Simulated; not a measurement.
**The complex B_Si-H in Si (Fd-3m) at charge 0**

How does the lattice of Si (Fd-3m) respond to B_Si-H at charge 0, and which states lie at the filling edge? The model is a cell of 64 host atoms with 1 B put on a site of the host and 1 H added.

Method: plane-wave PAW DFT, r2SCAN; relaxation and single points of a defect supercell.

**1. Set-up**

The cell holds 65 atoms: 63 Si, 1 B and 1 H. Its edges and angles: a = 10.888 Å, b = 10.888 Å, c = 10.888 Å, α = 90.0°, β = 90.0°, γ = 90.0°. It derives from Si (space group Fd-3m). Nearest the centre at fractional (0.500, 0.500, 0.500): B57 at 0.00 Å, H65 at 1.18 Å, Si38 at 2.36 Å, Si16 at 2.36 Å, Si61 at 2.36 Å, Si23 at 2.36 Å, Si28 at 3.85 Å, Si42 at 3.85 Å.

Known beforehand: the electronic dielectric constant, 13.23, and the static one, 13.23, computed on the host (DFPT, PBEsol, on the LDA cell), and a cell off the functional's own equilibrium shifts the ionic part.

The cell's shortest repeat is 10.9 Å.

**2. Geometry, r2SCAN**

Random displacements of about 0.05 Å break the site symmetry at the start, so that the relaxation can reach a distorted minimum if there is one. Forces are taken at the zone centre alone.

The input, q0.relax_smeared/input.yaml:

```yaml
crystal:
  lattice:
    - [10.88849286, 0.0, 0.0]
    - [0.0, 10.88849286, 0.0]
    - [0.0, 0.0, 10.88849286]
  atoms:
    - { symbol: Si, position: [0.0, 0.0, 0.0] }
    - { symbol: Si, position: [0.0, 0.25, 0.25] }
    - { symbol: Si, position: [0.25, 0.0, 0.25] }
    - { symbol: Si, position: [0.25, 0.25, 0.0] }
    - { symbol: Si, position: [0.125, 0.125, 0.125] }
    - { symbol: Si, position: [0.125, 0.375, 0.375] }
    - { symbol: Si, position: [0.375, 0.125, 0.375] }
    - { symbol: Si, position: [0.375, 0.375, 0.125] }
    - { symbol: Si, position: [0.0, 0.0, 0.5] }
    - { symbol: Si, position: [0.0, 0.25, 0.75] }
    - { symbol: Si, position: [0.25, 0.0, 0.75] }
    - { symbol: Si, position: [0.25, 0.25, 0.5] }
    - { symbol: Si, position: [0.125, 0.125, 0.625] }
    - { symbol: Si, position: [0.125, 0.375, 0.875] }
    - { symbol: Si, position: [0.375, 0.125, 0.875] }
    - { symbol: Si, position: [0.375, 0.375, 0.625] }
    - { symbol: Si, position: [0.0, 0.5, 0.0] }
    - { symbol: Si, position: [0.0, 0.75, 0.25] }
    - { symbol: Si, position: [0.25, 0.5, 0.25] }
    - { symbol: Si, position: [0.25, 0.75, 0.0] }
    - { symbol: Si, position: [0.125, 0.625, 0.125] }
    - { symbol: Si, position: [0.125, 0.875, 0.375] }
    - { symbol: Si, position: [0.375, 0.625, 0.375] }
    - { symbol: Si, position: [0.375, 0.875, 0.125] }
    - { symbol: Si, position: [0.0, 0.5, 0.5] }
    - { symbol: Si, position: [0.0, 0.75, 0.75] }
    - { symbol: Si, position: [0.25, 0.5, 0.75] }
    - { symbol: Si, position: [0.25, 0.75, 0.5] }
    - { symbol: Si, position: [0.125, 0.625, 0.625] }
    - { symbol: Si, position: [0.125, 0.875, 0.875] }
    - { symbol: Si, position: [0.375, 0.625, 0.875] }
    - { symbol: Si, position: [0.375, 0.875, 0.625] }
    - { symbol: Si, position: [0.5, 0.0, 0.0] }
    - { symbol: Si, position: [0.5, 0.25, 0.25] }
    - { symbol: Si, position: [0.75, 0.0, 0.25] }
    - { symbol: Si, position: [0.75, 0.25, 0.0] }
    - { symbol: Si, position: [0.625, 0.125, 0.125] }
    - { symbol: Si, position: [0.625, 0.375, 0.375] }
    - { symbol: Si, position: [0.875, 0.125, 0.375] }
    - { symbol: Si, position: [0.875, 0.375, 0.125] }
    - { symbol: Si, position: [0.5, 0.0, 0.5] }
    - { symbol: Si, position: [0.5, 0.25, 0.75] }
    - { symbol: Si, position: [0.75, 0.0, 0.75] }
    - { symbol: Si, position: [0.75, 0.25, 0.5] }
    - { symbol: Si, position: [0.625, 0.125, 0.625] }
    - { symbol: Si, position: [0.625, 0.375, 0.875] }
    - { symbol: Si, position: [0.875, 0.125, 0.875] }
    - { symbol: Si, position: [0.875, 0.375, 0.625] }
    - { symbol: Si, position: [0.5, 0.5, 0.0] }
    - { symbol: Si, position: [0.5, 0.75, 0.25] }
    - { symbol: Si, position: [0.75, 0.5, 0.25] }
    - { symbol: Si, position: [0.75, 0.75, 0.0] }
    - { symbol: Si, position: [0.625, 0.625, 0.125] }
    - { symbol: Si, position: [0.625, 0.875, 0.375] }
    - { symbol: Si, position: [0.875, 0.625, 0.375] }
    - { symbol: Si, position: [0.875, 0.875, 0.125] }
    - { symbol: B, position: [0.5, 0.5, 0.5] }
    - { symbol: Si, position: [0.5, 0.75, 0.75] }
    - { symbol: Si, position: [0.75, 0.5, 0.75] }
    - { symbol: Si, position: [0.75, 0.75, 0.5] }
    - { symbol: Si, position: [0.625, 0.625, 0.625] }
    - { symbol: Si, position: [0.625, 0.875, 0.875] }
    - { symbol: Si, position: [0.875, 0.625, 0.875] }
    - { symbol: Si, position: [0.875, 0.875, 0.625] }
    - { symbol: H, position: [0.4375, 0.4375, 0.5625] }
  host:
    repeats: [2, 2, 2]
    atoms:
      - { symbol: Si, position: [0.0, 0.0, 0.0] }
      - { symbol: Si, position: [0.0, 0.5, 0.5] }
      # ... 6 more atoms of the perfect host
basis:
  ecutwfc: 500
  xc_grid: 2
hamiltonian:
  xc: r2scan
kpoints:
  mp_grid: { grid: [1, 1, 1] }
scf:
  occupations: { method: fermi_dirac, width: 0.01 }
  max_iter: 100
output:
  forces: true
  charged_corrections:
    epsilon: 13.23
    static_epsilon: 13.23
    defect_position: [0.5, 0.5, 0.5]
relax:
  f_tol: 0.01
  max_steps: 80
  random_displacement: { amplitude: 0.05, seed: 1882 }
checkpoint:
  write: "../q0.relax_smeared.run"
  compress: false
  write_wavefunctions: true
  write_every: 100000
```

Started as:

```sh
$ dft run input.yaml --threads 4 --pin off --max-ram 8478MiB --backend cpu --events-out ev --progress --plain --runs-dir out
```

Numbers of over 12 decimals in the logs are rounded to 6 here.

The program printed:

```text
[... repeated set-up lines and file paths are left out, and long positions are rounded to six places ...]
Engine: dft, x86_64-unknown-linux-gnu
Pseudopotentials: kind: paw
Pseudopotential: Si, paw, valence charge 4, recommended cutoff 500 eV (meta_gga), Si.paw
Pseudopotential: B, paw, valence charge 3, recommended cutoff 500 eV (meta_gga), B.paw
Pseudopotential: H, paw, valence charge 1, recommended cutoff 500 eV (meta_gga), H.paw
Functional definition: r2SCAN
  parameter k0 = 0.174
  parameter k1 = 0.065
  parameter a1 = 4.9479
  exchange = r2scan_x(k0 = k0, k1 = k1, a1 = a1)
  correlation = r2scan_c
Crystal: 65 atoms, lattice volume = 1290.932 Å³
Basis set: ecut = 500 eV, 32795 PW (Γ), exchange–correlation on 160×160×160 points (8 copies of the dense FFT grid, shifted against one another)
Bands: 193, of which v1, the nominal top of the filled ones, is band 128 counted from 1 (127 counted from 0)
Symmetry: 1 space group operations
k-points: 1
Non-local potential: Si, projectors of the file, l = 0: 2, l = 1: 2, l = 2: 2
Non-local potential: B, projectors of the file, l = 0: 2, l = 1: 2, l = 2: 1
Non-local potential: H, projectors of the file, l = 0: 2, l = 1: 1
PAW form: soft (Blöchl's): semilocal exchange-correlation on the pseudo side does not see the compensation charge
PAW frozen core: Si, regenerated for the run's functional (the file was generated under x = pbe(κ = 0.804, μ = 0.219515), c = pbe(β = 0.066725))
PAW frozen core: B, regenerated for the run's functional (the file was generated under x = pbe(κ = 0.804, μ = 0.219515), c = pbe(β = 0.066725))
PAW one-centre angular grid: Si, 302 points (default); XC on 160 Gauss nodes
PAW one-centre angular grid: B, 302 points (default); XC on 160 Gauss nodes
PAW one-centre angular grid: H, 302 points (default); XC on 160 Gauss nodes
Initial density: superposition of atomic densities (neutral atoms: chi_scale 0, normalization atom), corrected by the library's trained network
Initial wavefunctions: pseudopotential atomic-orbital guess
Functional: x = r2scan, c = r2scan; τ floored in thin density (d = 2e-4 eV/Å³)
SCF iter   1: F=—  HF=-40421.445049 eV  |F-HF|=—  |Δ(HF+E_count)|=         —  Δρ=5.07e-3  dr2=4.17e-1  dr2_τ=5.09e-1  ethr=1.77e-3  ⟨swp⟩=7.0  Hψ=966  notcnv=0  defer=20
preconditioner: auto → Resta (q_TF=auto, 2.083 Å⁻¹)  ε∞=4.8  [insulator: Δε(μ)=0.766 eV  Ē_g=8.458 eV  σ=0.010 eV  W_gap=1.00  n_scr=202 (ndim 8)  ℏωp=16.5 eV  f_vac=0.000  D(μ)=0.00/eV (n_scr^D=0)  ε∞_Penn≈4.8]
SCF iter   2: F=—  HF=-40421.934245 eV  |F-HF|=—  |Δ(HF+E_count)|=   4.89e-1  Δρ=3.25e-3  dr2=1.18e-1  dr2_τ=8.80e-4  ethr=1.63e-4  ⟨swp⟩=2.0  Hψ=356  notcnv=0  defer=59
SCF iter   3: F=—  HF=-40421.929369 eV  |F-HF|=—  |Δ(HF+E_count)|=   4.88e-3  Δρ=4.99e-4  dr2=4.08e-3  dr2_τ=2.57e-4  ethr=4.61e-5  ⟨swp⟩=2.0  Hψ=268  notcnv=0  defer=59
SCF iter   4: F=—  HF=-40421.929215 eV  |F-HF|=—  |Δ(HF+E_count)|=   1.54e-4  Δρ=1.10e-4  dr2=2.52e-4  dr2_τ=5.41e-6  ethr=1.59e-6  ⟨swp⟩=2.0  Hψ=263  notcnv=0  defer=59
SCF iter   5: F=—  HF=-40421.929237 eV  |F-HF|=—  |Δ(HF+E_count)|=   2.20e-5  Δρ=3.32e-5  dr2=2.28e-5  dr2_τ=5.76e-7  ethr=9.86e-8  ⟨swp⟩=2.0  Hψ=321  notcnv=0  defer=59
SCF iter   6: F=-40421.929245 eV  HF=-40421.929245 eV  |F-HF|=8.69e-8  |Δ(HF+E_count)|=   8.10e-6  Δρ=7.15e-6  dr2=1.11e-6  dr2_τ=2.35e-8  ethr=9.77e-10  ⟨swp⟩=5.0  Hψ=652  notcnv=0
SCF 1 converged in 6 iterations: F = -40421.929245 eV  dr2 = 1.11e-6
  greatest PAW one-centre occupation: 0.670 electrons in one spin orbital (limit 2), on the Si atom at site 15 (counted from 0), in its partial waves of l = 0
relax step   1: F+E_penalty+E_count = -40421.92924542 eV  Δ(F+E_penalty+E_count) = +0.000e0 eV  max|allowed force component| = 7.171e0 eV/Å  Δτ_max = 0.0000 Å  (6 SCF iters, dr2 threshold 2.50e-6 eV, accepted)
[... the SCF cycles and remarks between the steps are left out from here to the last step ...]
relax step   2: F+E_penalty+E_count = -40425.14770973 eV  Δ(F+E_penalty+E_count) = -3.218e0 eV  max|allowed force component| = 3.412e0 eV/Å  Δτ_max = 0.1947 Å  (6 SCF iters, dr2 threshold 1.00e-4 eV, accepted)
relax step   3: F+E_penalty+E_count = -40425.80480873 eV  Δ(F+E_penalty+E_count) = -6.571e-1 eV  max|allowed force component| = 1.503e0 eV/Å  Δτ_max = 0.2000 Å  (5 SCF iters, dr2 threshold 1.00e-4 eV, accepted)
relax step   4: F+E_penalty+E_count = -40426.01629740 eV  Δ(F+E_penalty+E_count) = -2.115e-1 eV  max|allowed force component| = 4.232e-1 eV/Å  Δτ_max = 0.1145 Å  (5 SCF iters, dr2 threshold 1.00e-4 eV, accepted)
relax step   5: F+E_penalty+E_count = -40426.03639935 eV  Δ(F+E_penalty+E_count) = -2.010e-2 eV  max|allowed force component| = 1.976e-1 eV/Å  Δτ_max = 0.0870 Å  (4 SCF iters, dr2 threshold 1.42e-5 eV, accepted)
relax step   6: F+E_penalty+E_count = -40426.04166967 eV  Δ(F+E_penalty+E_count) = -5.270e-3 eV  max|allowed force component| = 6.553e-2 eV/Å  Δτ_max = 0.0298 Å  (5 SCF iters, dr2 threshold 3.09e-6 eV, accepted)
relax step   7: F+E_penalty+E_count = -40426.04286481 eV  Δ(F+E_penalty+E_count) = -1.195e-3 eV  max|allowed force component| = 6.619e-3 eV/Å  Δτ_max = 0.0074 Å  (5 SCF iters, dr2 threshold 4.72e-7 eV, accepted)
iter 1 solved again at ethr=2.14e-11 eV; its pass at ethr=3.10e-3 eV (dr2=5.47e-8 eV) is discarded
SCF iter   1: F=—  HF=-40426.042865 eV  |F-HF|=—  |Δ(HF+E_count)|=         —  Δρ=1.30e-6  dr2=5.46e-8  dr2_τ=4.97e-10  ethr=2.14e-11  ⟨swp⟩=1.0  Hψ=536  notcnv=0  defer=59
SCF iter   2: F=-40426.042865 eV  HF=-40426.042865 eV  |F-HF|=4.18e-9  |Δ(HF+E_count)|=   4.56e-9  Δρ=7.93e-7  dr2=1.32e-8  dr2_τ=1.02e-10  ethr=2.13e-11  ⟨swp⟩=4.0  Hψ=454  notcnv=0
SCF 8 converged in 2 iterations: F = -40426.042865 eV  dr2 = 1.32e-8
relax step   8: F+E_penalty+E_count = -40426.04286483 eV  Δ(F+E_penalty+E_count) = -2.194e-8 eV  max|allowed force component| = 6.603e-3 eV/Å  Δτ_max = 0.0000 Å  (2 SCF iters, accepted)
NSCF: frozen V_eff on 1 k-points
the band table was solved once a step of the walk had ended and its energy, with any forces and stress, was formed, with the checks that follow a solve (1116 applications of the Hamiltonian). They found nothing against the state; [...]
iter 1 solved again at ethr=5.15e-12 eV; its pass at ethr=3.10e-3 eV (dr2=1.32e-8 eV) is discarded
SCF iter   1: F=—  HF=-40426.042865 eV  |F-HF|=—  |Δ(HF+E_count)|=         —  Δρ=7.92e-7  dr2=1.32e-8  dr2_τ=1.02e-10  ethr=5.15e-12  ⟨swp⟩=1.0  Hψ=536  notcnv=0
SCF iter   2: F=-40426.042865 eV  HF=-40426.042865 eV  |F-HF|=2.30e-9  |Δ(HF+E_count)|=   3.65e-9  Δρ=5.21e-7  dr2=5.60e-9  dr2_τ=4.12e-11  ethr=5.15e-12  ⟨swp⟩=3.0  Hψ=357  notcnv=0
SCF 9 converged in 2 iterations: F = -40426.042865 eV  dr2 = 5.60e-9
NSCF: frozen V_eff on 1 k-points
the band table was solved once a step of the walk had ended and its energy, with any forces and stress, was formed, with the checks that follow a solve (758 applications of the Hamiltonian). They found nothing against the state; [...]
SCF converged after 2 iterations
Free energy (F): -40426.042865 eV
Harris-Foulkes:  -40426.042865 eV  (|F-HF|=2.30e-9)
Internal energy: -40426.042865 eV  (E = F + TS)
E sigma→0 (E₀):  -40426.042865 eV
Fermi energy:    6.359010 eV
--- Per-component energies (eV) ---
  E_band       = 203.653589
  E_kinetic    = 2621.092632
  E_local      = -1783.187029  (includes V_loc(G=0)·N_el)
  E_nonlocal   = 1583.999663
  E_hartree    = 503.327707
  E_xc         = -3284.335605
  E_vxc        = -3186.133374  (∫ρ·V_xc dr)
  E_paw        = -32812.285210  (= ΣΔE_a)
  E_vpaw       = -163.558433  (= ΣTr[D̂ρ^β])
  E_aug_tail   = -0.000210  (compensation charges beyond the density's cutoff)
  E_vtau       = 124.784929  (kinetic-family band-sum trace: ∫τ·v_τ [+ j·A + Jᵃ·Aᵃ] dr)
  E_ewald      = -7249.821094
  E_core_change = -4.833720  (= ΣΔE_core)
  E_smearing   = -0.000000  (= −TS)
  E_closure    = 0.000000  (closes the sum)
  Σ components = -40426.042865   (vs F -40426.042865, Δ=0.00e0)
--- Forces (eV/Å), atoms counted from 1 ---
  atom   1  Si     0.00109825     0.00033331    -0.00144085
  atom   2  Si    -0.00149859     0.00198375    -0.00086094
  [... 13 atoms left out ...]
  atom  16  Si    -0.00453732    -0.00490549     0.00309450
  [... 2 atoms left out ...]
  atom  19  Si    -0.00059472     0.00002639     0.00139057
  [... 3 atoms left out ...]
  atom  23  Si     0.00074662     0.00063407    -0.00078452
  [... 4 atoms left out ...]
  atom  28  Si    -0.00024161    -0.00224121    -0.00099798
  [... 9 atoms left out ...]
  atom  38  Si     0.00012148     0.00112082    -0.00010723
  [... 3 atoms left out ...]
  atom  42  Si    -0.00325210     0.00120267     0.00017308
  [... 1 atom left out ...]
  atom  44  Si    -0.00115693    -0.00103073    -0.00108181
  [... 12 atoms left out ...]
  atom  57  B     -0.00027952     0.00066691    -0.00015534
  [... 3 atoms left out ...]
  atom  61  Si     0.00016613    -0.00066212    -0.00130289
  [... 3 atoms left out ...]
  atom  65  H      0.00506321     0.00536561    -0.00664968
  max |Σ_I F_I| component: 3.54e-3 eV/Å
--- Band table (eV) ---
  k-point 0: bands = ["-6.4377", "-5.4651", "-5.3216", "-5.2787", [... 185 left out ...] "11.1372", "11.1373", "11.1461", "11.1512"]
--- Relaxed structure (8 steps of the walk, 8 accepted, 0 SCFs on fresh bases) ---
  F+E_penalty+E_count = -40426.04286483 eV   max|allowed force component| = 6.603e-3 eV/Å
  atoms:
    - { symbol: Si, position: [-0.000254, 0.000353, -0.000353] }
    - { symbol: Si, position: [-0.000223, 0.250883, 0.249989] }
    [... 13 atoms left out ...]
    - { symbol: Si, position: [0.360674, 0.361259, 0.638768] }
    [... 2 atoms left out ...]
    - { symbol: Si, position: [0.254940, 0.501747, 0.253317] }
    [... 3 atoms left out ...]
    - { symbol: Si, position: [0.389009, 0.617472, 0.382542] }
    [... 4 atoms left out ...]
    - { symbol: Si, position: [0.254949, 0.746684, 0.498285] }
    [... 9 atoms left out ...]
    - { symbol: Si, position: [0.616911, 0.389606, 0.382511] }
    [... 3 atoms left out ...]
    - { symbol: Si, position: [0.502012, 0.246489, 0.753494] }
    [... 1 atom left out ...]
    - { symbol: Si, position: [0.746085, 0.255545, 0.498284] }
    [... 12 atoms left out ...]
    - { symbol: B, position: [0.516817, 0.517384, 0.482673] }
    [... 3 atoms left out ...]
    - { symbol: Si, position: [0.616997, 0.617590, 0.610362] }
    [... 3 atoms left out ...]
    - { symbol: H, position: [0.445864, 0.446269, 0.554443] }
```

The job ended after 33 s (4 threads of Intel Xeon 6975P-C (Granite Rapids), shared host; peak memory 1.7 GiB; 2.1 min of CPU time).

The steps of the relaxation:

| step | energy less that of the first step (eV) | largest force component (eV/Å) |
| --- | --- | --- |
| 1 | 0.0000 | 7.1715 |
| 2 | -3.2185 | 3.4118 |
| 3 | -3.8756 | 1.5033 |
| 4 | -4.0871 | 0.4232 |
| 5 | -4.1072 | 0.1976 |
| 6 | -4.1124 | 0.0655 |
| 7 | -4.1136 | 0.0066 |
| 8 | -4.1136 | 0.0066 |

The atoms that moved most (Å, from the sites as typed, ahead of the random displacement, the mean shift of all atoms taken out):

| atom | dx | dy | dz | length |
| --- | --- | --- | --- | --- |
| B57 | 0.185 | 0.184 | -0.184 | 0.319 |
| Si16 | -0.154 | -0.155 | 0.155 | 0.268 |
| Si23 | 0.154 | -0.087 | 0.087 | 0.197 |
| Si38 | -0.087 | 0.154 | 0.087 | 0.197 |
| Si61 | -0.086 | -0.086 | -0.155 | 0.196 |
| H65 | 0.093 | 0.091 | -0.083 | 0.154 |
| Si59 | -0.041 | 0.014 | -0.056 | 0.071 |
| Si58 | 0.014 | -0.041 | -0.056 | 0.071 |

The largest force component ends at 0.0066 eV/Å, within the tolerance of 0.01 eV/Å. The energy fell by 4.11 eV, counted from the randomly displaced start.

The atoms nearest to the centre after the run:

| atom | distance (Å) |
| --- | --- |
| B57 | 0.324 |
| H65 | 1.020 |
| Si38 | 2.168 |
| Si61 | 2.169 |
| Si23 | 2.175 |
| Si16 | 2.620 |
| Si59 | 3.777 |
| Si44 | 3.777 |
| Si58 | 3.781 |
| Si34 | 3.782 |
| Si28 | 3.786 |
| Si19 | 3.786 |
| Si51 | 3.833 |
| Si60 | 3.834 |

Neighbours of the added atoms: H65: B57 1.34, Si16 1.60, Si61 2.71 Å.

(Continued in part 2 of 2.)

[Logs are printed without paths, hosts, clocks, repeated set-up lines and the standing remarks that a program may print on its own settings, such as how far it seeks lower states.]

[Hosts, paths, dates, database ids (printed as entryN), source tags and the programs' standing remarks are cut or masked in the printed files.]

[A defect's name tells the site on which it was built; relaxed atoms can leave that site.]

[For some hosts the program warned that the k-mesh of the response run may be too coarse for force constants and the static dielectric constant; such warnings are not shown here.]
